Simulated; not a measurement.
## The (110) face of fcc Ir (12-atom slab): surface electronic structure

Aim: the bands that angle-resolved photoemission would see on the (110) face of fcc Ir (12-atom slab), and the vacuum level. Spin–orbit coupling is left out of the bands unless a step names it.

Method: DFT, PBEsol, plane-wave PAW, default files, scalar-relativistic.

## 1. The structure

The cell holds 12 atoms: 12 Ir. Its edges and angles: a = 3.831 Å, b = 2.709 Å, c = 27.900 Å, α = 90.0°, β = 90.0°, γ = 90.0°. It derives from Ir. How the cell was made: stoichiometric; both faces alike. Regions: L1, 1 atom (1 Ir); L2, 1 atom (1 Ir); L3, 1 atom (1 Ir); mid, 2 atoms (2 Ir); rest, 7 atoms (7 Ir). Vacuum lies along c.

## 2. Relaxation

The cut or typed positions aren't at rest, and spectra shift with geometry, so the relaxation comes first. 4 atoms are held to stand for the bulk.

The input, input.yaml:

```yaml
crystal:
  lattice:
    - [3.8312, 0.0, 0.0]
    - [0.0, 2.7090675001, 0.0]
    - [0.0, 0.0, 27.8998712505]
  atoms:
    - { symbol: Ir, position: [1.0, 0.0, 0.767024014] }
    - { symbol: Ir, position: [0.5, 0.5, 0.718474194] }
    - { symbol: Ir, position: [1.0, 0.0, 0.669924373] }
    - { symbol: Ir, position: [0.5, 0.5, 0.621374552] }
    - { symbol: Ir, position: [1.0, 0.0, 0.572824731] }
    - { symbol: Ir, position: [0.5, 0.5, 0.52427491] }
    - { symbol: Ir, position: [1.0, 0.0, 0.47572509] }
    - { symbol: Ir, position: [0.5, 0.5, 0.427175269] }
    - { symbol: Ir, position: [1.0, 0.0, 0.378625448] }
    - { symbol: Ir, position: [0.5, 0.5, 0.330075627] }
    - { symbol: Ir, position: [1.0, 0.0, 0.281525806] }
    - { symbol: Ir, position: [0.5, 0.5, 0.232975986] }
kpoints:
  mp_grid: { grid: [8, 12, 1] }
scf:
  occupations: { method: fermi_dirac, width: 0.05 }
  n_extra_bands: 11
hamiltonian:
  xc: pbesol
  pseudopotentials: { kind: paw }
output:
  forces: true
  write_potential: true
  volumetric_format: []
relax:
  f_tol: 0.03
  max_steps: 45
  constraints: [{ sites: [4, 5, 6, 7] }]
```

The run is started by

```
$ dft run input.yaml --threads 4 --pin off --max-ram 12288MiB --backend cpu --events-out ev --progress --plain --runs-dir out
```

Numbers of over 12 decimals in the logs are rounded to 6 here.

Log:

```text
scf.n_extra_bands = 11 over 102 filled bands (N_el = 204.0): the run solves 113 bands
Engine: dft, aarch64-unknown-linux-gnu
Pseudopotentials: kind: paw
Pseudopotential: Ir, paw, valence charge 17, recommended cutoff 420 eV (normal), Ir.paw
Functional definition: PBEsol
  exchange = pbesol_x
  correlation = pbesol_c
Crystal: 12 atoms, lattice volume = 289.572 Å³
Basis set: ecut = 420 eV, 5681 PW (Γ), exchange–correlation on 54×40×384 points (8 copies of the dense FFT grid, shifted against one another)
Bands: 113, of which v1, the nominal top of the filled ones, is band 102 counted from 1 (101 counted from 0)
Symmetry: 8 space group operations
Space group: Pmmn (ITA 59), of the structure as read, at distance tolerance 6.6e-5 Å
k-points: 35 of 96
Non-local potential: Ir, projectors of the file, l = 0: 3, l = 1: 2, l = 2: 2, l = 3: 1
PAW form: soft (Blöchl's): semilocal exchange-correlation on the pseudo side does not see the compensation charge
PAW frozen core: Ir, regenerated for the run's functional, and the local potential with it (the file was generated under x = pbe(κ = 0.804, μ = 0.219515), c = pbe(β = 0.066725))
PAW one-centre angular grid: Ir, 590 points (default); XC on 64 Gauss nodes
Initial density: superposition of atomic densities (neutral atoms: chi_scale 0, normalization atom), corrected by the library's trained network
Initial wavefunctions: pseudopotential atomic-orbital guess
Functional: x = pbesol(κ = 0.804, μ = 0.123457), c = pbesol(β = 0.046)
SCF iter   1: F=—  HF=-141584.048388 eV  |F-HF|=—  |Δ(HF+E_count)|=         —  Δρ=1.70e-2  dr2=2.13e1  ethr=1.77e-3  ⟨swp⟩=7.0  Hψ=15844  notcnv=0  defer=1
preconditioner: auto → LDOS  [metal: Δε(μ)=0.013 eV  Ē_g=4.814 eV  σ=0.050 eV  W_gap=0.07  n_scr=74 (ndim 8)  ℏωp=22.7 eV  f_vac=0.369  D(μ)=13.50/eV (n_scr^D=116)  β→1.0]
SCF iter   2: F=—  HF=-141583.842309 eV  |F-HF|=—  |Δ(HF+E_count)|=   2.06e-1  Δρ=4.51e-3  dr2=6.71e-2  ethr=1.77e-3  ⟨swp⟩=1.7  Hψ=4826  notcnv=0  defer=3
SCF iter   3: F=—  HF=-141583.831275 eV  |F-HF|=—  |Δ(HF+E_count)|=   1.10e-2  Δρ=2.24e-3  dr2=1.61e-2  ethr=3.29e-5  ⟨swp⟩=3.6  Hψ=10209  notcnv=0  defer=8
SCF iter   4: F=—  HF=-141583.826782 eV  |F-HF|=—  |Δ(HF+E_count)|=   4.49e-3  Δρ=2.44e-4  dr2=1.45e-3  ethr=7.90e-6  ⟨swp⟩=2.3  Hψ=6330  notcnv=0  defer=8
SCF iter   5: F=—  HF=-141583.826752 eV  |F-HF|=—  |Δ(HF+E_count)|=   2.97e-5  Δρ=1.66e-4  dr2=1.86e-4  ethr=7.12e-7  ⟨swp⟩=2.5  Hψ=6145  notcnv=0  defer=8
SCF iter   6: F=—  HF=-141583.826712 eV  |F-HF|=—  |Δ(HF+E_count)|=   4.07e-5  Δρ=5.87e-5  dr2=2.51e-5  ethr=9.10e-8  ⟨swp⟩=2.5  Hψ=6525  notcnv=0  defer=8
SCF iter   7: F=-141583.826711 eV  HF=-141583.826712 eV  |F-HF|=7.14e-7  |Δ(HF+E_count)|=   1.87e-7  Δρ=2.07e-5  dr2=3.01e-6  ethr=1.10e-8  ⟨swp⟩=13.1  Hψ=38724  notcnv=0
SCF 1 converged in 7 iterations: F = -141583.826711 eV  dr2 = 3.01e-6
  Residual-converged pass: ⟨swp⟩=1.0  Hψ=4097  notcnv=0  max |occ|·‖R‖ = 7.0e-9 eV (tolerance 1.0e-8 eV)  dr2=3.01e-6  dr2_onsite=3.46e-8  max |Δocc| = 3.6e-10
  greatest PAW one-centre occupation: 1.000 electrons in one spin orbital (limit 2), on the Ir atom at site 7 (counted from 0), in its partial waves of l = 0
relax step   1: F+E_penalty+E_count = -141583.82671106 eV  Δ(F+E_penalty+E_count) = +0.000e0 eV  max|allowed force component| = 1.689e0 eV/Å  Δτ_max = 0.0000 Å  (7 SCF iters, dr2 threshold 2.25e-5 eV, accepted)
Initial density: handed on by an earlier stage of this run
Initial wavefunctions: those handed on with the density
SCF iter   1: F=—  HF=-141584.159855 eV  |F-HF|=—  |Δ(HF+E_count)|=         —  Δρ=1.82e-2  dr2=7.17e0  ethr=3.10e-3  ⟨swp⟩=4.9  Hψ=9223  notcnv=0  defer=4
preconditioner: auto → LDOS  [metal: Δε(μ)=0.038 eV  Ē_g=4.967 eV  σ=0.050 eV  W_gap=0.18  n_scr=74 (ndim 8)  ℏωp=22.7 eV  f_vac=0.380  D(μ)=11.99/eV (n_scr^D=88)  β→1.0]
SCF iter   2: F=—  HF=-141584.035997 eV  |F-HF|=—  |Δ(HF+E_count)|=   1.24e-1  Δρ=6.92e-3  dr2=2.22e-1  ethr=3.10e-3  ⟨swp⟩=1.7  Hψ=4842  notcnv=0  defer=4
SCF iter   3: F=—  HF=-141583.996236 eV  |F-HF|=—  |Δ(HF+E_count)|=   3.98e-2  Δρ=3.28e-3  dr2=8.30e-2  ethr=1.09e-4  ⟨swp⟩=3.0  Hψ=8930  notcnv=0  defer=6
SCF iter   4: F=—  HF=-141583.977242 eV  |F-HF|=—  |Δ(HF+E_count)|=   1.90e-2  Δρ=8.70e-4  dr2=6.80e-3  ethr=4.07e-5  ⟨swp⟩=2.0  Hψ=6250  notcnv=0  defer=6
SCF iter   5: F=—  HF=-141583.977257 eV  |F-HF|=—  |Δ(HF+E_count)|=   1.44e-5  Δρ=2.93e-4  dr2=4.09e-4  ethr=3.33e-6  ⟨swp⟩=2.0  Hψ=5686  notcnv=0  defer=6
SCF iter   6: F=-141583.977270 eV  HF=-141583.977275 eV  |F-HF|=4.91e-6  |Δ(HF+E_count)|=   1.78e-5  Δρ=6.44e-5  dr2=1.38e-5  ethr=4.90e-8  ⟨swp⟩=12.7  Hψ=43712  notcnv=0
SCF 2 converged in 6 iterations: F = -141583.977270 eV  dr2 = 1.38e-5
  greatest PAW one-centre occupation: 1.000 electrons in one spin orbital (limit 2), on the Ir atom at site 10 (counted from 0), in its partial waves of l = 0
relax step   2: F+E_penalty+E_count = -141583.97726975 eV  Δ(F+E_penalty+E_count) = -1.506e-1 eV  max|allowed force component| = 1.441e0 eV/Å  Δτ_max = 0.1947 Å  (6 SCF iters, dr2 threshold 1.00e-4 eV, accepted)
iter 1 solved again at ethr=1.66e-4 eV; its pass at ethr=3.10e-3 eV (dr2=3.40e-1 eV) is discarded
SCF iter   1: F=—  HF=-141584.125108 eV  |F-HF|=—  |Δ(HF+E_count)|=         —  Δρ=4.92e-3  dr2=3.58e-1  ethr=1.66e-4  ⟨swp⟩=1.8  Hψ=12794  notcnv=0  defer=6
preconditioner: auto → LDOS  [metal: Δε(μ)=0.011 eV  Ē_g=4.919 eV  σ=0.050 eV  W_gap=0.05  n_scr=74 (ndim 8)  ℏωp=22.7 eV  f_vac=0.378  D(μ)=11.93/eV (n_scr^D=88)  β→1.0]
SCF iter   2: F=—  HF=-141584.117075 eV  |F-HF|=—  |Δ(HF+E_count)|=   8.03e-3  Δρ=2.00e-3  dr2=1.98e-2  ethr=1.66e-4  ⟨swp⟩=2.1  Hψ=5863  notcnv=0  defer=6
SCF iter   3: F=—  HF=-141584.115232 eV  |F-HF|=—  |Δ(HF+E_count)|=   1.84e-3  Δρ=1.27e-3  dr2=1.45e-2  ethr=9.71e-6  ⟨swp⟩=3.1  Hψ=8882  notcnv=0  defer=6
SCF iter   4: F=—  HF=-141584.112029 eV  |F-HF|=—  |Δ(HF+E_count)|=   3.20e-3  Δρ=3.68e-4  dr2=1.46e-3  ethr=7.09e-6  ⟨swp⟩=2.0  Hψ=5843  notcnv=0  defer=6
SCF iter   5: F=—  HF=-141584.111811 eV  |F-HF|=—  |Δ(HF+E_count)|=   2.18e-4  Δρ=8.32e-5  dr2=6.00e-5  ethr=7.18e-7  ⟨swp⟩=2.1  Hψ=5949  notcnv=0  defer=6
SCF iter   6: F=-141584.111803 eV  HF=-141584.111804 eV  |F-HF|=1.35e-6  |Δ(HF+E_count)|=   6.75e-6  Δρ=2.51e-5  dr2=2.40e-6  ethr=2.94e-8  ⟨swp⟩=13.9  Hψ=44561  notcnv=0
SCF 3 converged in 6 iterations: F = -141584.111803 eV  dr2 = 2.40e-6
relax step   3: F+E_penalty+E_count = -141584.11180252 eV  Δ(F+E_penalty+E_count) = -1.345e-1 eV  max|allowed force component| = 1.562e-1 eV/Å  Δτ_max = 0.0485 Å  (6 SCF iters, dr2 threshold 1.00e-4 eV, accepted)
SCF iter   1: F=—  HF=-141584.117326 eV  |F-HF|=—  |Δ(HF+E_count)|=         —  Δρ=1.66e-3  dr2=4.48e-2  ethr=2.26e-4  ⟨swp⟩=2.6  Hψ=6987  notcnv=0  defer=6
preconditioner: auto → LDOS  [metal: Δε(μ)=0.024 eV  Ē_g=4.904 eV  σ=0.050 eV  W_gap=0.12  n_scr=74 (ndim 8)  ℏωp=22.7 eV  f_vac=0.376  D(μ)=12.31/eV (n_scr^D=88)  β→1.0]
SCF iter   2: F=—  HF=-141584.116219 eV  |F-HF|=—  |Δ(HF+E_count)|=   1.11e-3  Δρ=5.83e-4  dr2=1.95e-3  ethr=2.20e-5  ⟨swp⟩=2.0  Hψ=5593  notcnv=0  defer=6
SCF iter   3: F=—  HF=-141584.116180 eV  |F-HF|=—  |Δ(HF+E_count)|=   3.91e-5  Δρ=4.93e-4  dr2=2.01e-3  ethr=9.57e-7  ⟨swp⟩=3.0  Hψ=8944  notcnv=0  defer=6
SCF iter   4: F=—  HF=-141584.115673 eV  |F-HF|=—  |Δ(HF+E_count)|=   5.07e-4  Δρ=7.77e-5  dr2=3.67e-5  ethr=9.57e-7  ⟨swp⟩=2.0  Hψ=5988  notcnv=0  defer=6
SCF iter   5: F=—  HF=-141584.115297 eV  |F-HF|=—  |Δ(HF+E_count)|=   3.76e-4  Δρ=2.64e-5  dr2=4.87e-6  ethr=1.80e-8  ⟨swp⟩=2.9  Hψ=7847  notcnv=0  defer=6
SCF iter   6: F=-141584.115298 eV  HF=-141584.115298 eV  |F-HF|=1.13e-7  |Δ(HF+E_count)|=   4.65e-7  Δρ=7.29e-6  dr2=2.60e-7  ethr=7.48e-10  ⟨swp⟩=12.2  Hψ=36256  notcnv=0
SCF 4 converged in 6 iterations: F = -141584.115298 eV  dr2 = 2.60e-7
relax step   4: F+E_penalty+E_count = -141584.11529754 eV  Δ(F+E_penalty+E_count) = -3.495e-3 eV  max|allowed force component| = 5.616e-2 eV/Å  Δτ_max = 0.0183 Å  (6 SCF iters, dr2 threshold 1.53e-6 eV, accepted)
SCF iter   1: F=—  HF=-141584.116163 eV  |F-HF|=—  |Δ(HF+E_count)|=         —  Δρ=4.19e-4  dr2=1.88e-3  ethr=9.85e-6  ⟨swp⟩=2.0  Hψ=6864  notcnv=0  defer=6
preconditioner: auto → LDOS  [metal: Δε(μ)=0.022 eV  Ē_g=4.907 eV  σ=0.050 eV  W_gap=0.11  n_scr=74 (ndim 8)  ℏωp=22.7 eV  f_vac=0.377  D(μ)=12.36/eV (n_scr^D=88)  β→1.0]
SCF iter   2: F=—  HF=-141584.116137 eV  |F-HF|=—  |Δ(HF+E_count)|=   2.61e-5  Δρ=2.02e-4  dr2=2.00e-4  ethr=9.20e-7  ⟨swp⟩=2.1  Hψ=6053  notcnv=0  defer=6
SCF iter   3: F=—  HF=-141584.116118 eV  |F-HF|=—  |Δ(HF+E_count)|=   1.82e-5  Δρ=8.20e-5  dr2=6.38e-5  ethr=9.83e-8  ⟨swp⟩=3.0  Hψ=7916  notcnv=0  defer=6
SCF iter   4: F=—  HF=-141584.115732 eV  |F-HF|=—  |Δ(HF+E_count)|=   3.86e-4  Δρ=2.73e-5  dr2=5.15e-6  ethr=3.13e-8  ⟨swp⟩=2.1  Hψ=5881  notcnv=0  defer=6
SCF iter   5: F=—  HF=-141584.115732 eV  |F-HF|=—  |Δ(HF+E_count)|=   2.69e-7  Δρ=6.74e-6  dr2=2.77e-7  ethr=2.53e-9  ⟨swp⟩=2.1  Hψ=5745  notcnv=0  defer=6
SCF iter   6: F=-141584.115732 eV  HF=-141584.115732 eV  |F-HF|=1.71e-8  |Δ(HF+E_count)|=   1.42e-7  Δρ=2.47e-6  dr2=3.38e-8  ethr=4.90e-11  ⟨swp⟩=11.4  Hψ=33169  notcnv=0
SCF 5 converged in 6 iterations: F = -141584.115732 eV  dr2 = 3.38e-8
relax step   5: F+E_penalty+E_count = -141584.11573231 eV  Δ(F+E_penalty+E_count) = -4.348e-4 eV  max|allowed force component| = 6.399e-3 eV/Å  Δτ_max = 0.0043 Å  (6 SCF iters, accepted)
NSCF: frozen V_eff on 35 k-points
the band table was solved once a step of the walk had ended and its energy, with any forces and stress, was formed, with the checks that follow a solve (16670 applications of the Hamiltonian). They found nothing against the state; the energy, forces and stress were not computed again (output.eigenvalues in the input reference)
WARN: The output density's exchange-correlation potential varies sharply where the density is thin. Do not read a vacuum level from v_tot or v_xc, or from such a field of the output density. On a cell that repeats whose density bears no net charge and no dipole along the vacuum's axis use v_es (v_loc + v_h of the components); under efield.dipole_correction with no amplitude use v_es + v_field, which holds any externa [...]
SCF converged after 6 iterations
Free energy (F): -141584.115732 eV
Harris-Foulkes:  -141584.115732 eV  (|F-HF|=1.71e-8)
Internal energy: -141584.011421 eV  (E = F + TS)
E sigma→0 (E₀):  -141584.063576 eV
Entropy (-TS):   -0.104312 eV (-8.693 meV/atom)
Fermi energy:    12.920132 eV
--- Per-component energies (eV) ---
  E_band       = -3595.063653
  E_kinetic    = 7475.105945
  E_local      = -313744.484110  (includes V_loc(G=0)·N_el)
  E_nonlocal   = 913.383819
  E_hartree    = 154083.335096
  E_xc         = -3193.618220
  E_vxc        = -3590.457419  (∫ρ·V_xc dr)
  E_paw        = -109065.518952  (= ΣΔE_a)
  E_vpaw       = -2815.335320  (= ΣTr[D̂ρ^β])
  E_aug_tail   = 0.000659  (compensation charges beyond the density's cutoff)
  E_ewald      = 121944.600925
  E_core_change = 3.183417  (= ΣΔE_core)
  E_smearing   = -0.104312  (= −TS)
  E_closure    = 0.000000  (closes the sum)
  Σ components = -141584.115732   (vs F -141584.115732, Δ=0.00e0)
--- Forces (eV/Å), atoms counted from 1 ---
  atom   1  Ir     0.00000000     0.00000000    -0.00470995
  atom   2  Ir     0.00000000    -0.00000000     0.00314203
  atom   3  Ir     0.00000000     0.00000000    -0.00639882
  atom   4  Ir     0.00000000     0.00000000     0.00625904
  atom   5  Ir     0.00000000     0.00000000     0.11314031
  atom   6  Ir     0.00000000     0.00000000     0.12431584
  atom   7  Ir     0.00000000     0.00000000    -0.12431584
  atom   8  Ir     0.00000000     0.00000000    -0.11314031
  atom   9  Ir     0.00000000     0.00000000    -0.00625904
  atom  10  Ir     0.00000000     0.00000000     0.00639882
  atom  11  Ir     0.00000000    -0.00000000    -0.00314203
  atom  12  Ir     0.00000000     0.00000000     0.00470995
  max |Σ_I F_I| component: 7.81e-18 eV/Å
--- Band table (eV; the first three rows and the last of 35) ---
  k-point 0: bands = [... 98 lower, 11.7620, 12.0866, 12.1020, 12.1227, 12.2082, 12.7118, 12.8647, 12.8937, ... 7 higher]
  k-point 1: bands = [... 98 lower, 11.8264, 11.9187, 12.0456, 12.3018, 12.3503, 12.5630, 12.9691, 13.1439, ... 7 higher]
  k-point 2: bands = [... 98 lower, 12.0372, 12.0813, 12.1367, 12.3585, 12.4236, 12.6227, 12.8345, 12.8609, ... 7 higher]
  k-point 34: bands = [... 98 lower, 13.5390, 13.5390, 13.6748, 13.6748, 13.7553, 13.7553, 13.8722, 13.8722, ... 7 higher]
--- Relaxed structure (5 steps of the walk, 5 accepted, 0 SCFs on fresh bases) ---
  F+E_penalty+E_count = -141584.11573231 eV   max|allowed force component| = 6.399e-3 eV/Å
  atoms:
    - { symbol: Ir, position: [1.000000, 0.0, 0.761790] }
    - { symbol: Ir, position: [0.500000, 0.500000, 0.719873] }
    - { symbol: Ir, position: [1.000000, 0, 0.668742] }
    - { symbol: Ir, position: [0.500000, 0.500000, 0.620779] }
    - { symbol: Ir, position: [1.000000, 0.0, 0.572825] }
    - { symbol: Ir, position: [0.500000, 0.500000, 0.524275] }
    - { symbol: Ir, position: [1.000000, 0.0, 0.475725] }
    - { symbol: Ir, position: [0.500000, 0.500000, 0.427175] }
    - { symbol: Ir, position: [1.000000, 0, 0.379221] }
    - { symbol: Ir, position: [0.500000, 0.500000, 0.331258] }
    - { symbol: Ir, position: [1.000000, 0, 0.280127] }
    - { symbol: Ir, position: [0.500000, 0.500000, 0.238210] }
```

Elapsed: 93 s, on 4 threads of Arm Neoverse V1, shared host; peak memory 1.4 GiB.

The steps of the relaxation:

```
step  energy less that of the first step (eV)  largest force component (eV/Å)
   1                                   0.0000                          1.6893
   2                                  -0.1506                          1.4412
   3                                  -0.2851                          0.1562
   4                                  -0.2886                          0.0562
   5                                  -0.2890                          0.0064
```

The run keeps the 8 symmetry operations that it works with, so distortions that break them were not tested.

The atoms that moved most (Å):

```
atom     dx     dy      dz  length
 Ir1  0.000  0.000  -0.146   0.146
Ir12  0.000  0.000   0.146   0.146
Ir11  0.000  0.000  -0.039   0.039
 Ir2  0.000  0.000   0.039   0.039
 Ir3  0.000  0.000  -0.033   0.033
Ir10  0.000  0.000   0.033   0.033
 Ir4  0.000  0.000  -0.017   0.017
 Ir9  0.000  0.000   0.017   0.017
```

Numbers from this step:

| Quantity | Value |
| --- | --- |
| free energy | -141584.1157 eV |
| energy at zero smearing | -141584.0636 eV |
| smearing term TS | 0.1043 eV |
| Fermi energy | 12.92 eV |
| symmetry operations | 8 |
| work function, upper face | 5.070 eV |
| work function, lower face | 5.070 eV |

The relaxation ends 24 meV an atom lower, with a largest force component of 0.0064 eV/Å on the free atoms.

(Part 1 of 3 ends here.)

[Logs are printed without paths, hosts, clocks, repeated set-up lines and the standing remarks that a program may print on its own settings, such as how far it seeks lower states.]

[Hosts, paths, dates, database ids (printed as entryN), source tags and the programs' standing remarks are cut or masked in the printed files.]

[Maps of the electrostatic potential energy from the program leave out the sawtooth potential of an applied field or a dipole correction, so their vacuum need not be flat; work functions include it.]
